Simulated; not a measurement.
# C (Fd-3m): Zr_C, q = −1

One charge state (−1) of a substitutional impurity in C (Fd-3m), run in a cell of 128 host atoms with 1 C taken out and 1 Zr put in.

Main program and level: unnamed code; plane-wave PAW DFT, PBEsol; relaxation and single points of a defect supercell at fixed charge in a uniform background.

**1. Starting point**

The cell holds 128 atoms: 127 C and 1 Zr. Cell: a = 10.052 Å, b = 10.052 Å, c = 10.052 Å, α = 60.0°, β = 60.0°, γ = 60.0°. It derives from C (space group Fd-3m). Nearest the centre at fractional (0.500, 0.500, 0.500): Zr85 at 0.00 Å, C86 at 1.54 Å, C54 at 1.54 Å, C78 at 1.54 Å, C84 at 1.54 Å, C53 at 2.51 Å, C55 at 2.51 Å, C83 at 2.51 Å. The cell carries charge −1.

Known beforehand: the electronic dielectric constant, 5.87, and the static one, 5.87, from a response run on this crystal (DFPT, PBEsol) at that run's own cell.

The cell's shortest repeat is 10.1 Å.

Spin is on, and the cell's moment is fixed at 1 μB.

**2. Geometry, PBEsol**

Random displacements of about 0.05 Å break the site symmetry at the start, so that the relaxation can reach a distorted minimum if there is one. Forces are taken at one point at (¼, ¼, ¼). The cell holds 1 electron more than the neutral one, with a uniform background that keeps it neutral on the whole. The electron count is odd, so at least one spin is unpaired; this run locks the moment at 1 μB.

The input, qm1_M1.relax/input.yaml:

```yaml
crystal:
  lattice:
    - [0.0, 7.10752372, 7.10752372]
    - [7.10752372, 0.0, 7.10752372]
    - [7.10752372, 7.10752372, 0.0]
  atoms:
    - { symbol: C, position: [0.0, 0.0, 0.0] }
    - { symbol: C, position: [0.0625, 0.0625, 0.0625] }
[... 19 atom lines left out ...]
    - { symbol: C, position: [0.0625, 0.5625, 0.5625] }
[... 1 atom line left out ...]
    - { symbol: C, position: [0.0625, 0.5625, 0.8125] }
[... 21 atom lines left out ...]
    - { symbol: C, position: [0.3125, 0.3125, 0.5625] }
    - { symbol: C, position: [0.25, 0.25, 0.75] }
    - { symbol: C, position: [0.3125, 0.3125, 0.8125] }
[... 3 atom lines left out ...]
    - { symbol: C, position: [0.3125, 0.5625, 0.3125] }
    - { symbol: C, position: [0.25, 0.5, 0.5] }
    - { symbol: C, position: [0.3125, 0.5625, 0.5625] }
    - { symbol: C, position: [0.25, 0.5, 0.75] }
    - { symbol: C, position: [0.3125, 0.5625, 0.8125] }
[... 2 atom lines left out ...]
    - { symbol: C, position: [0.25, 0.75, 0.25] }
    - { symbol: C, position: [0.3125, 0.8125, 0.3125] }
    - { symbol: C, position: [0.25, 0.75, 0.5] }
    - { symbol: C, position: [0.3125, 0.8125, 0.5625] }
    - { symbol: C, position: [0.25, 0.75, 0.75] }
[... 6 atom lines left out ...]
    - { symbol: C, position: [0.5625, 0.0625, 0.5625] }
[... 1 atom line left out ...]
    - { symbol: C, position: [0.5625, 0.0625, 0.8125] }
[... 3 atom lines left out ...]
    - { symbol: C, position: [0.5625, 0.3125, 0.3125] }
    - { symbol: C, position: [0.5, 0.25, 0.5] }
    - { symbol: C, position: [0.5625, 0.3125, 0.5625] }
    - { symbol: C, position: [0.5, 0.25, 0.75] }
    - { symbol: C, position: [0.5625, 0.3125, 0.8125] }
[... 1 atom line left out ...]
    - { symbol: C, position: [0.5625, 0.5625, 0.0625] }
    - { symbol: C, position: [0.5, 0.5, 0.25] }
    - { symbol: C, position: [0.5625, 0.5625, 0.3125] }
    - { symbol: Zr, position: [0.5, 0.5, 0.5] }
    - { symbol: C, position: [0.5625, 0.5625, 0.5625] }
    - { symbol: C, position: [0.5, 0.5, 0.75] }
    - { symbol: C, position: [0.5625, 0.5625, 0.8125] }
[... 1 atom line left out ...]
    - { symbol: C, position: [0.5625, 0.8125, 0.0625] }
    - { symbol: C, position: [0.5, 0.75, 0.25] }
    - { symbol: C, position: [0.5625, 0.8125, 0.3125] }
    - { symbol: C, position: [0.5, 0.75, 0.5] }
    - { symbol: C, position: [0.5625, 0.8125, 0.5625] }
[... 7 atom lines left out ...]
    - { symbol: C, position: [0.8125, 0.0625, 0.5625] }
[... 4 atom lines left out ...]
    - { symbol: C, position: [0.75, 0.25, 0.25] }
    - { symbol: C, position: [0.8125, 0.3125, 0.3125] }
    - { symbol: C, position: [0.75, 0.25, 0.5] }
    - { symbol: C, position: [0.8125, 0.3125, 0.5625] }
    - { symbol: C, position: [0.75, 0.25, 0.75] }
[... 2 atom lines left out ...]
    - { symbol: C, position: [0.8125, 0.5625, 0.0625] }
    - { symbol: C, position: [0.75, 0.5, 0.25] }
    - { symbol: C, position: [0.8125, 0.5625, 0.3125] }
    - { symbol: C, position: [0.75, 0.5, 0.5] }
[... 5 atom lines left out ...]
    - { symbol: C, position: [0.75, 0.75, 0.25] }
[... 4 atom lines left out ...]
    - { symbol: C, position: [0.8125, 0.8125, 0.8125] }
  host:
    repeats: [4, 4, 4]
    atoms:
      - { symbol: C, position: [0.0, 0.0, 0.0] }
      - { symbol: C, position: [0.25, 0.25, 0.25] }
total_charge: -1
basis:
  ecutwfc: 420
  xc_grid: 2
hamiltonian:
  xc: pbesol
  pseudopotentials: { kind: paw, paw: { folder: soft_1 }, xc_functional: pbe }
kpoints:
  mp_grid: { grid: [1, 1, 1], shift: [0.25, 0.25, 0.25] }
magnetization:
  spin_polarized: true
  initial_magnetization: 1
  spin_locking: { lock_magnetization: hard }
scf:
  occupations: { method: fixed }
  max_iter: 60
output:
  forces: true
  charged_corrections:
    epsilon: 5.87
    static_epsilon: 5.87
    defect_position: [0.5, 0.5, 0.5]
relax:
  f_tol: 0.02
  max_steps: 80
  random_displacement: { amplitude: 0.05, seed: 3239 }
checkpoint:
  write: "../qm1_M1.relax.run"
  compress: false
  write_wavefunctions: true
  write_every: 100000
```

Run with:

```
dft run input.yaml --threads 4 --pin off --max-ram 7536MiB --backend cpu --events-out ev --progress --plain --runs-dir out
```

Numbers of over 12 decimals in the logs are rounded to 6 here.

The log of the run:

```text
[... repeated set-up lines and file paths are left out, and long positions are rounded to six places ...]
Engine: dft, aarch64-unknown-linux-gnu
Pseudopotentials: kind: paw
Pseudopotential: C, paw, valence charge 4, recommended cutoff 420 eV (normal), soft_1/C.paw
Pseudopotential: Zr, paw, valence charge 12, recommended cutoff 420 eV (normal), soft_1/Zr.paw
Functional definition: PBEsol
  exchange = pbesol_x
  correlation = pbesol_c
Crystal: 128 atoms, lattice volume = 718.100 Å³
Basis set: ecut = 420 eV, 14163 PW (Γ), exchange–correlation on 144×144×144 points (8 copies of the dense FFT grid, shifted against one another)
Bands: 389, of which v1, the nominal top of the filled ones, is band 261 counted from 1 (260 counted from 0)
Symmetry: 1 space group operations
k-points: 1
Non-local potential: C, projectors of the file, l = 0: 2, l = 1: 2, l = 2: 1
Non-local potential: Zr, projectors of the file, l = 0: 3, l = 1: 2, l = 2: 2, l = 3: 1
PAW form: soft (Blöchl's): semilocal exchange-correlation on the pseudo side does not see the compensation charge
PAW frozen core: C, regenerated for the run's functional, and the local potential with it (the file was generated under x = pbe(κ = 0.804, μ = 0.219515), c = pbe(β = 0.066725))
PAW frozen core: Zr, regenerated for the run's functional, and the local potential with it (the file was generated under x = pbe(κ = 0.804, μ = 0.219515), c = pbe(β = 0.066725))
PAW one-centre angular grid: C, 110 points (default); XC on 64 Gauss nodes
PAW one-centre angular grid: Zr, 590 points (default); XC on 64 Gauss nodes
Initial density: superposition of atomic densities (chi_scale 0.1, normalization cell, long waves kept (reshape's long-wave potential 0.32 eV rms))
Starting moments: Σ|m| = 1 μB on 128 of 128 sites
Initial wavefunctions: pseudopotential atomic-orbital guess
Functional: x = pbesol(κ = 0.804, μ = 0.123457), c = pbesol(β = 0.046)
SCF iter   1: F=—  HF=-35466.094480 eV  |F-HF|=—  |Δ(HF+E_count)|=         —  Δρ=7.95e-2 (↑7.95e-2 ↓7.90e-2)  dr2=3.15e2  dr2_m=9.14e-3  M=1.000 μB ∫|m|=1.001 μB  β_m=0.30  ethr=3.10e-3  ⟨swp⟩=5.0  Hψ=2644  notcnv=0  defer=248
preconditioner: auto → Resta (q_TF=auto, 2.586 Å⁻¹)  ε∞=4.4  [insulator: Δε(μ)=0.200 eV  Ē_g=17.054 eV  n_scr=180 (ndim 8)  ℏωp=31.4 eV  f_vac=0.000  ε∞_Penn≈4.4]
spin=Collinear: Resta preconditioning applied to the charge; magnetization (m = ρ↑ − ρ↓) channel mixes plain (no charge-response kernel on spin).
SCF iter   2: F=—  HF=-35419.157546 eV  |F-HF|=—  |Δ(HF+E_count)|=    4.69e1  Δρ=5.38e-2 (↑5.38e-2 ↓5.35e-2)  dr2=7.44e1  dr2_m=1.11e-1  M=1.000 μB ∫|m|=1.017 μB  β_m=0.46  ethr=3.10e-3  ⟨swp⟩=5.0  Hψ=1343  notcnv=0  defer=250
SCF iter   3: F=—  HF=-35397.699911 eV  |F-HF|=—  |Δ(HF+E_count)|=    2.15e1  Δρ=2.26e-2 (↑2.26e-2 ↓2.15e-2)  dr2=1.25e1  dr2_m=7.79e-2  M=1.000 μB ∫|m|=1.046 μB  β_m=0.56  ethr=3.10e-3  ⟨swp⟩=3.0  Hψ=1329  notcnv=0  defer=248
SCF iter   4: F=—  HF=-35393.742211 eV  |F-HF|=—  |Δ(HF+E_count)|=    3.96e0  Δρ=7.12e-3 (↑7.12e-3 ↓4.27e-3)  dr2=5.93e-1  dr2_m=5.14e-2  M=1.000 μB ∫|m|=1.087 μB  β_m=0.56  ethr=2.40e-3  ⟨swp⟩=3.0  Hψ=1323  notcnv=0  defer=249
SCF iter   5: F=—  HF=-35393.727760 eV  |F-HF|=—  |Δ(HF+E_count)|=   1.45e-2  Δρ=3.23e-3 (↑3.23e-3 ↓2.27e-3)  dr2=1.04e-1  dr2_m=1.09e-2  M=1.000 μB ∫|m|=1.085 μB  β_m=0.61  ethr=1.14e-4  ⟨swp⟩=2.5  Hψ=1063  notcnv=0  defer=253
SCF iter   6: F=—  HF=-35393.754953 eV  |F-HF|=—  |Δ(HF+E_count)|=   2.72e-2  Δρ=1.06e-3 (↑1.06e-3 ↓8.91e-4)  dr2=1.18e-2  dr2_m=1.07e-3  M=1.000 μB ∫|m|=1.089 μB  β_m=0.74  ethr=2.00e-5  ⟨swp⟩=3.0  Hψ=1063  notcnv=0  defer=253
SCF iter   7: F=—  HF=-35393.762198 eV  |F-HF|=—  |Δ(HF+E_count)|=   7.24e-3  Δρ=3.71e-4 (↑3.71e-4 ↓1.58e-4)  dr2=1.14e-3  dr2_m=1.96e-4  M=1.000 μB ∫|m|=1.097 μB  β_m=0.73  ethr=2.27e-6  ⟨swp⟩=3.0  Hψ=1062  notcnv=0  defer=253
SCF iter   8: F=—  HF=-35393.761602 eV  |F-HF|=—  |Δ(HF+E_count)|=   5.95e-4  Δρ=6.87e-5 (↑6.87e-5 ↓4.79e-5)  dr2=5.07e-5  dr2_m=7.10e-6  M=1.000 μB ∫|m|=1.100 μB  β_m=0.77  ethr=2.19e-7  ⟨swp⟩=2.0  Hψ=1298  notcnv=0  defer=253
SCF iter   9: F=—  HF=-35393.761626 eV  |F-HF|=—  |Δ(HF+E_count)|=   2.38e-5  Δρ=1.61e-5 (↑1.61e-5 ↓1.41e-5)  dr2=3.49e-6  dr2_m=4.98e-7  M=1.000 μB ∫|m|=1.101 μB  β_m=0.82  ethr=1.92e-9  ⟨swp⟩=4.0  Hψ=2093  notcnv=0
SCF iter  10: F=-35393.761627 eV  HF=-35393.761627 eV  |F-HF|=6.47e-8  |Δ(HF+E_count)|=   1.02e-6  Δρ=4.53e-6 (↑4.53e-6 ↓3.30e-6)  dr2=2.76e-7  dr2_m=3.39e-8  M=1.000 μB ∫|m|=1.101 μB  ethr=6.71e-10  ⟨swp⟩=3.0  Hψ=1828  notcnv=0
SCF 1 converged in 10 iterations: F = -35393.761627 eV  dr2 = 2.76e-7
  greatest PAW one-centre occupation: 1.002 electrons in one spin orbital (limit 2), on the Zr atom at site 84 (counted from 0), in its partial waves of l = 0
relax step   1: F+E_penalty+E_count = -35393.76162688 eV  Δ(F+E_penalty+E_count) = +0.000e0 eV  max|allowed force component| = 2.045e1 eV/Å  Δτ_max = 0.0000 Å  (10 SCF iters, dr2 threshold 1.00e-5 eV, accepted)
[... the SCF cycles and remarks between the steps are left out from here to the last step ...]
relax step   2: F+E_penalty+E_count = -35414.30798420 eV  Δ(F+E_penalty+E_count) = -2.055e1 eV  max|allowed force component| = 8.526e0 eV/Å  Δτ_max = 0.1972 Å  (6 SCF iters, dr2 threshold 1.00e-4 eV, accepted)
relax step   3: F+E_penalty+E_count = -35420.65975472 eV  Δ(F+E_penalty+E_count) = -6.352e0 eV  max|allowed force component| = 1.651e0 eV/Å  Δτ_max = 0.1796 Å  (6 SCF iters, dr2 threshold 1.00e-4 eV, accepted)
relax step   4: F+E_penalty+E_count = -35420.78830297 eV  Δ(F+E_penalty+E_count) = -1.285e-1 eV  max|allowed force component| = 1.130e0 eV/Å  Δτ_max = 0.0983 Å  (5 SCF iters, dr2 threshold 1.00e-4 eV, accepted)
relax step   5: F+E_penalty+E_count = -35420.85663879 eV  Δ(F+E_penalty+E_count) = -6.834e-2 eV  max|allowed force component| = 4.041e-1 eV/Å  Δτ_max = 0.0827 Å  (5 SCF iters, dr2 threshold 7.98e-5 eV, accepted)
relax step   6: F+E_penalty+E_count = -35420.62549344 eV  Δ(F+E_penalty+E_count) = +2.311e-1 eV  max|allowed force component| = 1.651e0 eV/Å  Δτ_max = 0.2000 Å  (7 SCF iters, dr2 threshold 2.09e-5 eV, rejected (line search))
relax step   7: F+E_penalty+E_count = -35420.87888747 eV  Δ(F+E_penalty+E_count) = -2.225e-2 eV  max|allowed force component| = 2.206e-1 eV/Å  Δτ_max = 0.0400 Å  (9 SCF iters, accepted)
relax step   8: F+E_penalty+E_count = -35420.88979498 eV  Δ(F+E_penalty+E_count) = -1.091e-2 eV  max|allowed force component| = 5.907e-2 eV/Å  Δτ_max = 0.0092 Å  (5 SCF iters, dr2 threshold 6.22e-6 eV, accepted)
SCF iter   1: F=—  HF=-35420.891624 eV  |F-HF|=—  |Δ(HF+E_count)|=         —  Δρ=1.82e-4 (↑1.82e-4 ↓1.71e-4)  dr2=5.60e-4  dr2_m=1.16e-5  M=1.000 μB ∫|m|=1.108 μB  β_m=0.30  ethr=1.09e-6  ⟨swp⟩=5.0  Hψ=1473  notcnv=0  defer=253
SCF iter   2: F=—  HF=-35420.891532 eV  |F-HF|=—  |Δ(HF+E_count)|=   9.16e-5  Δρ=1.24e-4 (↑1.24e-4 ↓1.17e-4)  dr2=2.25e-4  dr2_m=5.60e-6  M=1.000 μB ∫|m|=1.108 μB  β_m=0.57  ethr=1.07e-7  ⟨swp⟩=2.0  Hψ=802  notcnv=0  defer=242
SCF iter   3: F=—  HF=-35420.891449 eV  |F-HF|=—  |Δ(HF+E_count)|=   8.33e-5  Δρ=2.04e-5 (↑2.04e-5 ↓1.87e-5)  dr2=5.34e-6  dr2_m=2.33e-7  M=1.000 μB ∫|m|=1.108 μB  β_m=0.65  ethr=4.32e-8  ⟨swp⟩=2.0  Hψ=1057  notcnv=0  defer=242
SCF iter   4: F=—  HF=-35420.890749 eV  |F-HF|=—  |Δ(HF+E_count)|=   6.99e-4  Δρ=3.91e-6 (↑3.91e-6 ↓3.25e-6)  dr2=2.49e-7  dr2_m=9.50e-9  M=1.000 μB ∫|m|=1.108 μB  β_m=0.76  ethr=1.02e-9  ⟨swp⟩=2.0  Hψ=1057  notcnv=0  defer=242
SCF iter   5: F=-35420.890749 eV  HF=-35420.890749 eV  |F-HF|=3.59e-9  |Δ(HF+E_count)|=   6.24e-9  Δρ=8.64e-7 (↑8.64e-7 ↓8.58e-7)  dr2=1.52e-8  dr2_m=1.24e-10  M=1.000 μB ∫|m|=1.108 μB  ethr=1.92e-11  ⟨swp⟩=4.0  Hψ=1837  notcnv=0
SCF 9 converged in 5 iterations: F = -35420.890749 eV  dr2 = 1.52e-8
relax step   9: F+E_penalty+E_count = -35420.89074936 eV  Δ(F+E_penalty+E_count) = -9.544e-4 eV  max|allowed force component| = 1.106e-2 eV/Å  Δτ_max = 0.0027 Å  (5 SCF iters, accepted)
NSCF: frozen V_eff on 1 k-points
the band table was solved once a step of the walk had ended and its energy, with any forces and stress, was formed, with the checks that follow a solve (3639 applications of the Hamiltonian). They found nothing against the state; [...]
SCF converged after 5 iterations
Magnetization: 1.0000 μB (261.0000 up, 260.0000 down)
Absolute magnetization: 1.1100 μB (∫|ρ↑−ρ↓|, with the PAW one-centre terms)
Spin contamination: 0.0016 ħ² per cell (⟨S²⟩ above its minimum at these occupations)
Per-site moments (μB) at R_I (Å): [(-2.7214581033444845e-5, 0.634419), (3.007826732534598e-6, 0.633795), (9.593618168088403e-7, 0.633795), [... 125 left out ...]
Free energy (F): -35420.890749 eV
Harris-Foulkes:  -35420.890749 eV  (|F-HF|=3.59e-9)
Internal energy: -35420.890749 eV  (E = F + TS)
E sigma→0 (E₀):  -35420.890749 eV
Fermi energy:    17.589490 (↑ 17.589490, ↓ 14.698698) eV
--- Per-component energies (eV) ---
  E_band       = 2382.332032
  E_kinetic    = 11869.094368
  E_local      = -7408.259525  (includes V_loc(G=0)·N_el)
  E_nonlocal   = 3012.199278
  E_hartree    = 1852.451681
  E_xc         = -6215.659302
  E_vxc        = -7695.106977  (∫ρ·V_xc dr)
  E_paw        = -15122.929950  (= ΣΔE_a)
  E_vpaw       = -1100.501862  (= ΣTr[D̂ρ^β])
  E_aug_tail   = 0.002570  (compensation charges beyond the density's cutoff)
  E_ewald      = -23410.635353
  E_core_change = 2.845483  (= ΣΔE_core)
  E_smearing   = -0.000000  (= −TS)
  E_closure    = -0.000000  (closes the sum)
  E_deformation_potential = -22.355373  (in the stress; not in F)
  Σ components = -35420.890749   (vs F -35420.890749, Δ=0.00e0)
--- Forces (eV/Å), atoms counted from 1 ---
  atom   1  C     -0.00078279     0.00241352    -0.00255368
  atom   2  C      0.00136192    -0.00247909     0.00101181
  [... 50 atoms left out ...]
  atom  53  C     -0.00044539     0.00196900     0.00191416
  atom  54  C     -0.00074055    -0.00807720     0.00043390
  atom  55  C     -0.00284458     0.01105799    -0.00115279
  [... 5 atoms left out ...]
  atom  61  C      0.00203177     0.00441294     0.00631580
  [... 16 atoms left out ...]
  atom  78  C     -0.00084960     0.00082841    -0.00021943
  atom  79  C     -0.00008973     0.00499154    -0.00101096
  [... 4 atoms left out ...]
  atom  84  C     -0.00053406    -0.00816257    -0.00357820
  atom  85  Zr     0.00121839     0.00654068     0.00610261
  atom  86  C     -0.00080550    -0.00815383    -0.00110544
  atom  87  C     -0.00093751     0.00102063     0.00170371
  [... 41 atoms left out ...]
  max |Σ_I F_I| component: 5.40e-5 eV/Å
--- Charged-cell corrections in eV (Makov–Payne, q = -1.000 e, ε = 5.870) ---
  F (periodic)     = -35420.890749  (uncorrected; the corrections below are reported, never added to it)
  E_corr1          = +0.395605  (monopole, q²α_M/2εL)
  F Makov-Payne    = -35420.495144  (F + E_corr1; no measured alignment; for a localised charge, not one spread in a band: unchecked)
  no potential alignment in this run, which stands beside a crystal: run the host's input off dft write-host-input, and read the two finished runs by dft place-levels (neither reads a slab, a wire or a sheet, whose cell leaves a vacuum)
--- Band table (eV) ---
  k-point 0 ↑: bands = ["-31.3331", "-10.6035", "-10.4767", "-10.4670", [... 381 left out ...] "24.6912", "24.6917", "24.7808", "24.7846"]
  k-point 0 ↓: bands = ["-31.0691", "-10.5079", "-10.0826", "-10.0688", [... 381 left out ...] "24.6966", "24.7025", "24.7916", "24.7925"]
--- Relaxed structure (9 steps of the walk, 8 accepted, 0 SCFs on fresh bases) ---
  F+E_penalty+E_count = -35420.89074936 eV   max|allowed force component| = 1.106e-2 eV/Å
  atoms:
    - { symbol: C, position: [0.000256, 2.4872560644080804e-5, 1.1673302472716004e-5] }
    - { symbol: C, position: [0.062729, 0.062472, 0.062754] }
    [... 50 atoms left out ...]
    - { symbol: C, position: [0.241053, 0.501805, 0.502895] }
    - { symbol: C, position: [0.263199, 0.579158, 0.579561] }
    - { symbol: C, position: [0.241832, 0.501485, 0.754728] }
    [... 5 atoms left out ...]
    - { symbol: C, position: [0.243420, 0.753826, 0.501491] }
    [... 16 atoms left out ...]
    - { symbol: C, position: [0.579386, 0.262998, 0.579511] }
    - { symbol: C, position: [0.501690, 0.241649, 0.754698] }
    [... 4 atoms left out ...]
    - { symbol: C, position: [0.579867, 0.579592, 0.266231] }
    - { symbol: Zr, position: [0.496483, 0.496309, 0.500510] }
    - { symbol: C, position: [0.577798, 0.577547, 0.574933] }
    - { symbol: C, position: [0.502036, 0.501811, 0.752003] }
    [... 41 atoms left out ...]
```

It took 3.7 min on 4 threads of Arm Neoverse V2, shared host; peak memory 3.3 GiB.

Relaxation path:

| step | energy less that of the first step (eV) | largest force component (eV/Å) |
| --- | --- | --- |
| 1 | 0.0000 | 20.4474 |
| 2 | -20.5464 | 8.5258 |
| 3 | -26.8981 | 1.6513 |
| 4 | -27.0267 | 1.1301 |
| 5 | -27.0950 | 0.4041 |
| 6 | -26.8639 | 1.6515 |
| 7 | -27.1173 | 0.2206 |
| 8 | -27.1282 | 0.0591 |
| 9 | -27.1291 | 0.0111 |

Relaxation step 6 was tried and not accepted.

The atoms that moved most (Å, from the sites as typed, ahead of the random displacement, the mean shift of all atoms taken out):

| atom | dx | dy | dz | length |
| --- | --- | --- | --- | --- |
| C54 | 0.239 | -0.231 | -0.234 | 0.407 |
| C78 | -0.231 | 0.239 | -0.234 | 0.406 |
| C84 | -0.208 | -0.208 | 0.243 | 0.381 |
| C86 | 0.195 | 0.195 | 0.214 | 0.349 |
| C77 | -0.045 | 0.033 | -0.053 | 0.077 |
| C53 | 0.033 | -0.045 | -0.052 | 0.077 |
| C55 | 0.044 | -0.027 | -0.049 | 0.071 |
| C79 | -0.026 | 0.043 | -0.049 | 0.071 |

The largest force component ends at 0.0111 eV/Å, within the tolerance of 0.02 eV/Å. The energy fell by 27.13 eV, counted from the randomly displaced start.

Neighbours of Zr85 at the end:

| atom | distance (Å) |
| --- | --- |
| C54 | 1.915 |
| C78 | 1.916 |
| C84 | 1.925 |
| C86 | 1.945 |
| C83 | 2.522 |
| C53 | 2.529 |
| C77 | 2.529 |
| C79 | 2.558 |
| C55 | 2.558 |
| C61 | 2.566 |
| C109 | 2.567 |
| C87 | 2.585 |
| C91 | 2.598 |
| C115 | 2.599 |

(Continued in part 2 of 2.)

[Logs are printed without paths, hosts, clocks, repeated set-up lines and the standing remarks that a program may print on its own settings, such as how far it seeks lower states.]

[Hosts, paths, dates, database ids (printed as entryN), source tags and the programs' standing remarks are cut or masked in the printed files.]

[A defect's name tells the site on which it was built; relaxed atoms can leave that site.]

[For some hosts the program warned that the k-mesh of the response run may be too coarse for force constants and the static dielectric constant; such warnings are not shown here.]
